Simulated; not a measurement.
## BAs (F-43m): band gap by G0W0 on HSE06

Wanted: the fundamental gap of BAs (F-43m) with a many-body correction, and what it costs.

Main program and level: unnamed code; HSE06, then G0W0 on it, plane waves, PAW.

**The experiments to reproduce.**

- Gap 1.82 eV: indirect optical gap from absorption edge; UV-visible absorption; 300 K; bulk crystal (single crystal grown by chemical vapor transport) (“Basic Physical Properties of Cubic Boron Arsenide”, 2019, arxiv:1911.11281).

- Gap 4.12 eV: direct gap from square of absorption coefficient, average of two samples; spectroscopic ellipsometry; 300 K; bulk crystal (CVT-grown opaque bulk crystals) (“Optical properties of cubic boron arsenide”, 2019, arxiv:1911.04914).

- Gap 2.02 eV: indirect gap from square root of absorption coefficient, average of three samples; transmission and reflection spectroscopy; 300 K; bulk crystal (CVT-grown platelets about 10 um thick) (“Optical properties of cubic boron arsenide”, 2019, arxiv:1911.04914).

Report form: the programs' logs are mostly left out.

In doubt: masses and optical values from hybrid runs of this build are listed as unsure (step 3), which bears on the screening that GW takes from such a start.

## 1. The structure

Symmetry: F-43m, No. 216, cubic system. The conventional cell has a = 4.777 Å, b = 4.777 Å, c = 4.777 Å, α = 90.00°, β = 90.00°, γ = 90.00°. Nearest to B lie 4 As at 2.07 Å. Nearest to As lie 4 B at 2.07 Å. Farther neighbours are not listed.

The cell and positions come from the Crystallography Open Database and are kept as given unless a step says otherwise. The default PAW set here is soft_2. Its files were made with PBE.

## 2. The starting point: HSE06

HSE06 mixes in a quarter of exact exchange at short range. Exchange couples all pairs of k points, which makes a full band path dear, so levels are read on the mesh and at chosen points.

This step: DFT, HSE06, plane waves, PAW.

input.yaml reads:

```yaml
crystal:
  lattice:
    - [0.0, 2.3885, 2.3885]
    - [2.3885, 0.0, 2.3885]
    - [2.3885, 2.3885, 0.0]
  atoms:
    - { symbol: B, position: [0.0, 0.0, 0.0] }
    - { symbol: As, position: [0.25, 0.25, 0.25] }
kpoints:
  mp_grid: { grid: [6, 6, 6] }
  band_path:
    path:
      - [0.0, 0.0, 0.0]
      - [-0.5, -0.5, 0.0]
      - [-0.375, -0.375, 0.25]
      - [-0.375, 0.0, 0.375]
      - [0.0, 0.0, 0.5]
      - [-0.5, -0.25, 0.25]
      - [-0.4, -0.4, 0.0]
    npoints: 1
hamiltonian:
  xc: hse06
scf:
  occupations: { method: fixed }
  n_extra_bands: 4
output:
  eigenvalues: true
```

Command:

```sh
$ dft run input.yaml --threads 3 --pin off --max-ram 92160MiB --backend cuda --events-out ev --progress --plain --runs-dir out --devices 1 --max-vram 13GiB  # rebuilt from the run's record
```

Wall time 7.3 s (1 × NVIDIA H100 80GB HBM3 (shared by 6 runs) with 3 threads of AMD EPYC 7R13 (Zen 3), shared host); peak memory 1.1 GiB.

This step gave:

```
gap                     : 1.829 eV
valence top at          : Γ
conduction bottom at    : k = (-0.400, -0.400, 0.000)
least direct gap        : 4.118 eV
exact-exchange fraction : 0.25
```

The gap is indirect, with the least direct gap 2.29 eV higher.

## 3. The quasiparticle correction

Now the one-shot GW correction: screening in the RPA, then the self-energy of the levels asked for.

This step: G0W0 on HSE06, plane waves, PAW.

input.yaml, the sections that differ from step 2:

```yaml
kpoints:
  mp_grid: { grid: [6, 6, 6] }
scf:
  occupations: { method: fixed }
gw:
  n_empty_bands: 81
  ecut_chi: 120
  qp_bands: [v2, c2]
  qp_kpoints: band_edges
  screening: { model: contour_deformation }
# crystal, hamiltonian: as in step 2
# output: removed
```

It took 12 s on 1 × NVIDIA H100 80GB HBM3 (shared by 6 runs) with 3 threads; peak memory 1.3 GiB; 19 s of CPU time.

Numbers from this step:

```
bands summed                                 : 90
RPA ε∞ on this mesh (eigenvalues)            : 8.391, 8.391, 8.391
plane waves in the screening matrix          : 65
q-points in the mesh                         : 216
G0W0 gap on the mesh                         : 2.140 eV
k of the valence top                         : 0, 0, 0
k of the conduction bottom                   : 0, 0.3333, 0.3333
starting gap on the mesh                     : 1.938 eV
Z at the valence top                         : 0.8149
Z at the conduction bottom                   : 0.8236
least direct G0W0 gap on the computed points : 4.406 eV
```

The gap on the mesh goes from 1.94 eV to 2.14 eV, a correction of +0.20 eV. Between the two edge states, bare exchange in place of the xc potential would open the gap by 5.01 eV, and correlation takes back 4.81 eV. The start differs from the 1.83 eV found before because this mesh misses an edge.

Limits: finite bands, cutoff and mesh; no spin-orbit coupling. v1 is the top filled band, c1 the lowest empty one. The levels before and after the correction (eV, zero at the valence-band top of each column):

|  | conduction bottom | valence top |
| --- | --- | --- |
| HSE06 | 1.94 | 0.00 |
| G0W0 | 2.14 | 0.00 |

|  | level | occupation | energy (eV) |
| --- | --- | --- | --- |
| HSE06 | Γ v2-v1 | 2 | 0.000 |
| HSE06 | Γ c1-c2 | 0 | 4.118 |
| HSE06 | (0 0.333 0.333) v2-v1 | 2 | -3.778 |
| HSE06 | (0 0.333 0.333) c1 | 0 | 1.938 |
| HSE06 | (0 0.333 0.333) c2 | 0 | 3.917 |
| G0W0 | Γ v2-v1 | 2 | 0.000 |
| G0W0 | Γ c1-c2 | 0 | 4.406 |
| G0W0 | (0 0.333 0.333) v2-v1 | 2 | -3.735 |
| G0W0 | (0 0.333 0.333) c1 | 0 | 2.140 |
| G0W0 | (0 0.333 0.333) c2 | 0 | 4.053 |

The parts of the quasiparticle energy at the two band edges (eV; QP = start + Σx + Σc − Vxc):

| run | edge | start | Σx | Σc | Vxc | Z | QP |
| --- | --- | --- | --- | --- | --- | --- | --- |
| G0W0 | valence top | 10.74 | -16.55 | 0.97 | -15.39 | 0.81 | 10.55 |
| G0W0 | conduction bottom | 12.68 | -8.10 | -3.85 | -11.96 | 0.82 | 12.69 |

For a hybrid start, Vxc holds its share of exact exchange.

The mesh misses an edge: the HSE06 gap is 1.94 eV on it and 1.83 eV over the chosen points and its own mesh together. Taking the shift of +0.20 eV as rigid gives 2.03 eV for the zone.

## 4. Results

- HSE06 gap: 1.83 eV, indirect
- G0W0 gap on the mesh: 2.14 eV, from k = Γ to k = (0.000, 0.333, 0.333)
- G0W0 gap over the zone (rigid shift): 2.03 eV
- GW settings: 6×6×6 mesh, 81 empty bands, screening to 120 eV
- known limits: not at the basis limit; no spin-orbit coupling

What this shows: The correction moves the gap on the mesh from 1.94 eV to 2.14 eV (+0.20 eV): the valence edge shifts by −0.19 eV and the conduction edge by +0.01 eV on the run's own scale. Z is 0.81 and 0.82 at the edges, as usual for well-defined quasiparticles. Bands and cutoff are finite, so the gap is not at the basis limit. The miss can reach some tenths of an eV and take either sign; the mesh is an error of its own. Against experiment, by G0W0@HSE06: the gap of 2.03 eV lies +0.21 eV from the measured 1.82 eV (indirect, 300 K, 2019); the direct gap of 4.41 eV lies +0.29 eV from the measured 4.12 eV (direct, 300 K, 2019); the gap of 2.03 eV lies +0.01 eV from the measured 2.02 eV (indirect, 300 K, 2019). An exciton line or allowed optical edge lies below the quasiparticle gap by the binding energy; a forbidden edge can push the onset above it. The calculation has static nuclei and no excitons; a measured gap holds zero-point and thermal motion, which mostly lowers it. The many-body steps are scalar-relativistic: spin-orbit coupling is not in them.

[Paths, hosts, dates, memory and timing lines, banners, echoed tables and standing remarks are left out of the program output.]

[Logs are printed without paths, hosts, clocks, repeated set-up lines and the standing remarks that a program may print on its own settings, such as how far it seeks lower states.]

[Runs of the session that timed out or met a known fault of the program may be left out.]

[Cells called generated may have been cut or substituted from an entry of the Crystallography Open Database or the Materials Project.]

[Hosts, paths, dates, database ids (printed as entryN), source tags and the programs' standing remarks are cut or masked in the printed files.]
